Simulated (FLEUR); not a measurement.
# MnSe: cost and accuracy of the Hubbard U

Aim: see how far the moments and order energies of MnSe move with the Hubbard U, and what each rung costs.

Calculated with FLEUR MaX-R8.1; PBE with several values of U; all-electron FLAPW, Dirac cores, scalar-relativistic bands.

The database entry behind the starting cell differs from later determinations by our own check (about 0.4 % short), so it need not match the best structure at ambient conditions.

### Step 1. Starting point

Symmetry: Fm-3m, No. 225, cubic system. Conventional cell: a = 5.440 Å, b = 5.440 Å, c = 5.440 Å, α = 90.00°, β = 90.00°, γ = 90.00°. Nearest to Mn lie 6 Se at 2.72 Å. Se has 6 Mn at 2.72 Å nearest. Farther neighbours and most contacts between anions are not listed.

Structure file:

```
Mn Se
1.0
     0.00000    2.72000    2.72000
     2.72000    0.00000    2.72000
     2.72000    2.72000    0.00000
Mn Se
1 1
Direct
  0.00000 0.00000 0.00000
  0.50000 0.50000 0.50000
```

### Step 2. Rung 1 (U = 1 eV on Mn d), start ferro +

Each rung takes a larger U, to see how far the results hang on a number that is chosen.

inpgen writes inp.xml from crystal.txt; cutoffs, mixing, functional, smearing and local orbitals are then set in the file. The k list default-1 (kpts.xml, not shown) is a Γ-centred 8×8×8 mesh; where the ranks do not divide the number of points, some are split in two of half the weight.

Input file inp.xml:

```
<?xml version="1.0" encoding="UTF-8" standalone="no"?>
<fleurInput fleurInputVersion="0.39">
   <comment>
      MnSe
   </comment>
   <calculationSetup>
      <cutoffs Kmax="3.6" Gmax="10.8" GmaxXC="10.8" numbands="0"/>
      <scfLoop itmax="130" minDistance="0.0001" maxIterBroyd="15" imix="Anderson" alpha="0.05" precondParam="0.7" spinf="2.0" sdNocoIR="T"/>
      <coreElectrons ctail="T" frcor="F" kcrel="0" coretail_lmax="0"/>
      <xcFunctional name="pbe" relativisticCorrections="F"/>
      <magnetism jspins="2"/>
      <soc l_soc="F" theta="0.0" phi="0.0" spav="F"/>
      <expertModes spex="0" secvar="F"/>
      <geometryOptimization l_f="F" forcealpha="1.0" forcemix="BFGS" epsdisp="0.00001" epsforce="0.00001"/>
      <ldaU l_linMix="F" mixParam="0.05" spinf="1.0"/>
   </calculationSetup>
   <cell>
      <bzIntegration valenceElectrons="31.0" mode="hist" fermiSmearingEnergy="0.00183747">
         <kPointListSelection listName="default-1"/>
         <xi:include xmlns:xi="http://www.w3.org/2001/XInclude" href="kpts.xml"> </xi:include>
      </bzIntegration>
      <xi:include xmlns:xi="http://www.w3.org/2001/XInclude" href="sym.xml"> </xi:include>
      <bulkLattice scale="1.0">
         <bravaisMatrix>
            <row-1>    0.0000000000000000     5.1400550589120000     5.1400550589120000</row-1>
            <row-2>    5.1400550589120000     0.0000000000000000     5.1400550589120000</row-2>
            <row-3>    5.1400550589120000     5.1400550589120000     0.0000000000000000</row-3>
         </bravaisMatrix>
      </bulkLattice>
   </cell>
   <atomSpecies>
      <species name="Manganese 4.500" element="Mn" atomicNumber="25">
         <mtSphere radius="2.51" gridPoints="829" logIncrement="0.015"/>
         <atomicCutoffs lmax="10" lnonsphr="8"/>
         <electronConfig flipSpins="F">
            <coreConfig>(1s1/2) (2s1/2) (2p1/2) (2p3/2)</coreConfig>
            <valenceConfig>(3s1/2) (3p1/2) (3p3/2) (4s1/2) (3d3/2) (3d5/2)</valenceConfig>
            <stateOccupation state="(3d3/2)" spinUp="1.75" spinDown="0.25"/>
            <stateOccupation state="(3d5/2)" spinUp="3.0" spinDown="0.0"/>
         </electronConfig>
         <energyParameters s="4" p="4" d="3" f="4"/>
         <ldaU l="2" U="1.0" J="0.0" l_amf="F"/>
         <lo type="SCLO" l="0" n="3" eDeriv="0"/>
         <lo type="SCLO" l="1" n="3" eDeriv="0"/>
      </species>
      <species name="Selenium (Se)" element="Se" atomicNumber="34">
         <mtSphere radius="2.51" gridPoints="829" logIncrement="0.015"/>
         <atomicCutoffs lmax="10" lnonsphr="8"/>
         <electronConfig flipSpins="F">
            <coreConfig>(1s1/2) (2s1/2) (2p1/2) (2p3/2) (3s1/2) (3p1/2) (3p3/2)</coreConfig>
            <valenceConfig>(4s1/2) (3d3/2) (3d5/2) (4p1/2) (4p3/2)</valenceConfig>
            <stateOccupation state="(4p1/2)" spinUp="0.666667" spinDown="0.666667"/>
            <stateOccupation state="(4p3/2)" spinUp="1.333333" spinDown="1.333333"/>
         </electronConfig>
         <energyParameters s="4" p="4" d="3" f="4"/>
      </species>
   </atomSpecies>
   <atomGroups>
      <atomGroup species="Manganese 4.500">
         <relPos label="                   1">.0000000000 .0000000000 .0000000000</relPos>
         <force calculate="T" relaxXYZ="TTT"/>
      </atomGroup>
      <atomGroup species="Selenium (Se)">
         <relPos label="                   2">1.000/2.000 1.000/2.000 1.000/2.000</relPos>
         <force calculate="T" relaxXYZ="TTT"/>
      </atomGroup>
   </atomGroups>
   <output dos="F" band="F" slice="F">
      <bandDOS minEnergy="-.5*Htr" maxEnergy="0.5*Htr" sigma="0.015" storeEVData="T"/>
      <plotting iplot="0" polar="F">
         <plot TwoD="T" vec1="  1.0  0.0  0.0" vec2="  0.0  1.0  0.0" vec3="  0.0  0.0  1.0" zero="  0.0  0.0  0.0" file="plot"/>
      </plotting>
      <moessbauerParams electricFieldGradient="F" isomerShift="F" coreHyperfine="F" valenceHyperfine="F"/>
   </output>
</fleurInput>
```

Input file crystal.txt:

```
MnSe
&input film=F cartesian=F /
0.00000000000  2.72000000000  2.72000000000
2.72000000000  0.00000000000  2.72000000000
2.72000000000  2.72000000000  0.00000000000
1.8897261246
1.0 1.0 1.0

2
25 0.00000000000  0.00000000000  0.00000000000 : 4.500
34 0.50000000000  0.50000000000  0.50000000000

&kpt div1=8 div2=8 div3=8 gamma=T /
```

Launch:

```bash
OMP_NUM_THREADS=1 inpgen -f crystal.txt > inpgen.log  # inp.xml is then edited as shown
OMP_NUM_THREADS=1 mpirun -n 4 fleur_MPI > fleur.log
```

Output:

```text
Welcome to FLEUR        (www.flapw.de)
      MaX-Release 8.1          (www.max-centre.eu)

 ========== k-point set info ==========
 Selected k-point list: default-1
 k-point list type: mesh
 0 x 0 x 0
 Number of k points: 32

 ------------Calculation Setup---------------------------
 Number of MPI-tasks      :            4
 Number of PE/node        :            4
 Number of OMP-threads    :            1
 k-points in parallel     :            4
 pe's per k-point         :            1
 No of k-point loops      :            8
 Eigenvalue solver        :       lapack
 Number of basis functions:          234
 Approximate size of matrices (H+S) per k-point:         0.001 GB
 --------------------------------------------------------
 no density matrix found ... skipping LDA+U
 Reset of history
 Iteration:     1   Distance:       5.12161707 me/bohr^3
 Iteration:     2   Distance:       5.47754515 me/bohr^3
 Iteration:     3   Distance:       5.15367603 me/bohr^3
 Iteration:     4   Distance:       1.48327508 me/bohr^3
 Iteration:     5   Distance:       0.67761670 me/bohr^3
 Iteration:     6   Distance:       0.48049070 me/bohr^3
 Iteration:     7   Distance:       0.10111369 me/bohr^3
 Iteration:     8   Distance:       0.11410465 me/bohr^3
 Iteration:     9   Distance:       0.05839677 me/bohr^3
 Iteration:    10   Distance:       0.01221243 me/bohr^3
 Iteration:    11   Distance:       0.01119776 me/bohr^3
 Iteration:    12   Distance:       0.00145033 me/bohr^3
 Iteration:    13   Distance:       0.00127897 me/bohr^3
 Iteration:    14   Distance:       0.00019327 me/bohr^3
 Iteration:    15   Distance:       0.00006491 me/bohr^3

 ********************************************************************
 Run finished successfully
 Stop message:
   all done
 ********************************************************************

--- out.xml (last complete iteration) ---
<iteration numberForCurrentRun="   15" overallNumber="   15">
         [... left out ...]
         <bandgap value="0.1038992397" units="eV"/>
         <sumValenceSingleParticleEnergies value="-28.5981264457" units="Htr"/>
         <FermiEnergy value="0.2649806071" units="Htr"/>
         <valenceDensity>
            <mtCharges spin="1">
               <mtCharge atomType="1" total="9.1305487" s="1.1737047" p="3.1602567" d="4.7797934" f="0.0139494"/>
               <mtCharge atomType="2" total="7.5441496" s="0.8442146" p="1.6770523" d="5.0104908" f="0.0091703"/>
            </mtCharges>
            <mtCharges spin="2">
               <mtCharge atomType="1" total="4.5356648" s="1.1093616" p="3.1135555" d="0.2983701" f="0.0116835"/>
               <mtCharge atomType="2" total="7.3885618" s="0.8224195" p="1.5619904" d="5.0013677" f="0.0022874"/>
            </mtCharges>
            <spinDependentCharge spin="1" total="17.9920862" interstitial="1.3173878" mtSpheres="16.6746983"/>
            <spinDependentCharge spin="2" total="13.0079138" interstitial="1.0836873" mtSpheres="11.9242266"/>
            <totalCharge value="31.0000000000"/>
         </valenceDensity>
         [... left out ...]
         <magneticMomentsInMTSpheres units="muBohr">
            <globalMagMoment atomType="1" vec="0.00000   0.00000   4.59488"/>
            <localMagMoment atomType="1" vec="0.00000   0.00000   4.59488"/>
            <globalMagMoment atomType="2" vec="0.00000   0.00000   0.15559"/>
            <localMagMoment atomType="2" vec="0.00000   0.00000   0.15559"/>
         </magneticMomentsInMTSpheres>
         [... left out ...]
         <totalEnergy value="    -3588.8890966321" units="Htr">
            <sumOfEigenvalues value="    -2079.4896151233">
               <coreElectrons value="-2050.8914886776"/>
               <valenceElectrons value="-28.5981264457"/>
            </sumOfEigenvalues>
            <densityCoulombPotentialIntegral value="-5558.6022692335"/>
            <densityEffectivePotentialIntegral value="-5741.2298633164"/>
            <chargeDenXCDenIntegral value="-140.4868201548"/>
            <FockExchangeEnergyValence value="0.0000000000"/>
            <FockExchangeEnergyCore value="0.0000000000"/>
         [... left out ...]
            <dftUCorrection value="-0.0844879345"/>
            <tkbTimesEntropy value="0.0000688600"/>
            <freeEnergy value="-3588.8891654921"/>
            <extrapolationTo0K value="-3588.8891310621"/>
         </totalEnergy>
         [... left out ...]
         <ldaUDensityMatrixConvergence>
            <distance spin="1" distance="0.000001"/>
            <distance spin="2" distance="0.000001"/>
         </ldaUDensityMatrixConvergence>
         <densityConvergence units="me/bohr^3">
            <chargeDensity spin="1" distance="0.0000446130"/>
            <chargeDensity spin="2" distance="0.0000373396"/>
            <overallChargeDensity distance="0.0000649068"/>
            <spinDensity distance="0.0000505592"/>
         </densityConvergence>
      </iteration>
```

Wall time 19 s (4 MPI ranks of Arm Neoverse N1, shared host); peak memory 0.23 GiB.

Numbers from this step:

* free energy: -97658.6493 eV
* program's band gap on this mesh (in a metal only a level spacing): 0.1039 eV
* magnetization: 4.984 μB
* final state: ferromagnetic
* largest moment: 4.595 μB

After 15 cycles the largest moment stands at 4.59 μB.

### Step 3. Rung 1 (U = 1 eV on Mn d), start antiferro q=(0,1/2,1/2) +-

The second start gives the energy difference between the two end states, the quantity that is followed up the ladder. Its q is in fractions of the primitive cell's reciprocal vectors.

The k list default-1 (kpts.xml, not shown) is a Γ-centred 8×4×8 mesh.

inp.xml: that of step 2 with these lines changed.

```diff
@@ -17,3 +17,3 @@
    <cell>
-      <bzIntegration valenceElectrons="31.0" mode="hist" fermiSmearingEnergy="0.00183747">
+      <bzIntegration valenceElectrons="62.0" mode="hist" fermiSmearingEnergy="0.00183747">
          <kPointListSelection listName="default-1"/>
@@ -25,4 +25,4 @@
             <row-1>    0.0000000000000000     5.1400550589120000     5.1400550589120000</row-1>
-            <row-2>    5.1400550589120000     0.0000000000000000     5.1400550589120000</row-2>
-            <row-3>    5.1400550589120000     5.1400550589120000     0.0000000000000000</row-3>
+            <row-2>   10.2801101178240000     0.0000000000000000    10.2801101178240000</row-2>
+            <row-3>   10.2801101178240000     5.1400550589120000     5.1400550589120000</row-3>
          </bravaisMatrix>
@@ -39,2 +39,16 @@
             <stateOccupation state="(3d5/2)" spinUp="3.0" spinDown="0.0"/>
+         </electronConfig>
+         <energyParameters s="4" p="4" d="3" f="4"/>
+         <ldaU l="2" U="1.0" J="0.0" l_amf="F"/>
+         <lo type="SCLO" l="0" n="3" eDeriv="0"/>
+         <lo type="SCLO" l="1" n="3" eDeriv="0"/>
+      </species>
+      <species name="Manganese -4.500" element="Mn" atomicNumber="25">
+         <mtSphere radius="2.51" gridPoints="829" logIncrement="0.015"/>
+         <atomicCutoffs lmax="10" lnonsphr="8"/>
+         <electronConfig flipSpins="F">
+            <coreConfig>(1s1/2) (2s1/2) (2p1/2) (2p3/2)</coreConfig>
+            <valenceConfig>(3s1/2) (3p1/2) (3p3/2) (4s1/2) (3d3/2) (3d5/2)</valenceConfig>
+            <stateOccupation state="(3d3/2)" spinUp="0.25" spinDown="1.75"/>
+            <stateOccupation state="(3d5/2)" spinUp="0.0" spinDown="3.0"/>
          </electronConfig>
@@ -62,4 +76,12 @@
       </atomGroup>
+      <atomGroup species="Manganese -4.500">
+         <relPos label="                   2">.0000000000 1.000/2.000 .0000000000</relPos>
+         <force calculate="T" relaxXYZ="TTT"/>
+      </atomGroup>
       <atomGroup species="Selenium (Se)">
-         <relPos label="                   2">1.000/2.000 1.000/2.000 1.000/2.000</relPos>
+         <relPos label="                   3">1.000/2.000 .0000000000 1.000/2.000</relPos>
+         <force calculate="T" relaxXYZ="TTT"/>
+      </atomGroup>
+      <atomGroup species="Selenium (Se)">
+         <relPos label="                   4">1.000/2.000 1.000/2.000 1.000/2.000</relPos>
          <force calculate="T" relaxXYZ="TTT"/>
```

Input file crystal.txt:

```
MnSe
&input film=F cartesian=F /
0.00000000000  2.72000000000  2.72000000000
5.44000000000  0.00000000000  5.44000000000
5.44000000000  2.72000000000  2.72000000000
1.8897261246
1.0 1.0 1.0

4
25 0.00000000000  0.00000000000  0.00000000000 : 4.500
25 0.00000000000  0.50000000000  0.00000000000 : -4.500
34 0.50000000000  0.00000000000  0.50000000000
34 0.50000000000  0.50000000000  0.50000000000

&kpt div1=8 div2=4 div3=8 gamma=T /
```

Output:

```text
[banner, memory and clock lines left out]
Welcome to FLEUR        (www.flapw.de)
      MaX-Release 8.1          (www.max-centre.eu)

 ========== k-point set info ==========
 Selected k-point list: default-1
 k-point list type: mesh
 0 x 0 x 0
 Number of k points: 80

 [... set-up left out ...]
 no density matrix found ... skipping LDA+U
 Reset of history
 Iteration:     1   Distance:       5.32960560 me/bohr^3
 Iteration:     2   Distance:       5.17617772 me/bohr^3
 Iteration:     3   Distance:       4.89672634 me/bohr^3
 Iteration:     4   Distance:       1.52055514 me/bohr^3
 Iteration:     5   Distance:       0.74411397 me/bohr^3
 Iteration:     6   Distance:       0.47009735 me/bohr^3
 Iteration:     7   Distance:       0.13857995 me/bohr^3
 Iteration:     8   Distance:       0.09751757 me/bohr^3
 Iteration:     9   Distance:       0.06268528 me/bohr^3
 Iteration:    10   Distance:       0.01073977 me/bohr^3
 Iteration:    11   Distance:       0.01002201 me/bohr^3
 Iteration:    12   Distance:       0.00149470 me/bohr^3
 Iteration:    13   Distance:       0.00088385 me/bohr^3
 Iteration:    14   Distance:       0.00017919 me/bohr^3
 Iteration:    15   Distance:       0.00002592 me/bohr^3

 ********************************************************************
 Run finished successfully
 Stop message:
   all done
 ********************************************************************

--- out.xml (last complete iteration) ---
<iteration numberForCurrentRun="   15" overallNumber="   15">
         [... left out ...]
         <bandgap value="0.4772213883" units="eV"/>
         <sumValenceSingleParticleEnergies value="-57.2042217408" units="Htr"/>
         <FermiEnergy value="0.2694493569" units="Htr"/>
         [... left out ...]
         <magneticMomentsInMTSpheres units="muBohr">
            <globalMagMoment atomType="1" vec="0.00000   0.00000   4.54607"/>
            <globalMagMoment atomType="2" vec="0.00000   0.00000  -4.54607"/>
            <globalMagMoment atomType="3" vec="0.00000   0.00000  -0.04532"/>
            <globalMagMoment atomType="4" vec="0.00000   0.00000   0.04532"/>
         </magneticMomentsInMTSpheres>
         [... left out ...]
         <totalEnergy value="    -7177.7808302589" units="Htr">
            <sumOfEigenvalues value="    -4159.0202768302">
               <coreElectrons value="-4101.8160550894"/>
               <valenceElectrons value="-57.2042217408"/>
            </sumOfEigenvalues>
         [... left out ...]
            <freeEnergy value="-7177.7808375780"/>
            <extrapolationTo0K value="-7177.7808339184"/>
         </totalEnergy>
         [... left out ...]
         <ldaUDensityMatrixConvergence>
            <distance spin="1" distance="0.000001"/>
            <distance spin="2" distance="0.000001"/>
         </ldaUDensityMatrixConvergence>
         <densityConvergence units="me/bohr^3">
            <chargeDensity spin="1" distance="0.0000144207"/>
            <chargeDensity spin="2" distance="0.0000162363"/>
            <overallChargeDensity distance="0.0000259225"/>
            <spinDensity distance="0.0000164673"/>
         </densityConvergence>
      </iteration>
```

It took 3 min on 4 MPI ranks; peak memory 0.48 GiB; 11 min of CPU time.

Spin moment in the muffin-tin sphere by atom:

```csv
atom,spin moment in the muffin-tin sphere (μB)
Mn1,4.55
Mn2,-4.55
Se3,-0.05
Se4,0.05
```

Read from the output:

```yaml
free_energy: -195317.3668 eV
program_s_band_gap_on_this_mesh_in_a_metal_only_a_level_spacing: 0.4772 eV
magnetization: 0 μB
final_state: antiferromagnetic
```

This start lies -34.1 meV a seeded atom from the first; its largest moment is 4.55 μB.

(Part 1 of 4 ends here.)

[Logs and program files are shortened in this print: banners, set-up blocks, solver, clock and traceback lines can be left out without a mark of their own.]

[Logs are printed without paths, hosts, clocks, repeated set-up lines and the standing remarks that a program may print on its own settings, such as how far it seeks lower states.]

[Hosts, paths, dates, database ids (printed as entryN), source tags and the programs' standing remarks are cut or masked in the printed files.]

[Where a cell is said to come from a database of computed structures, the database is the Materials Project.]
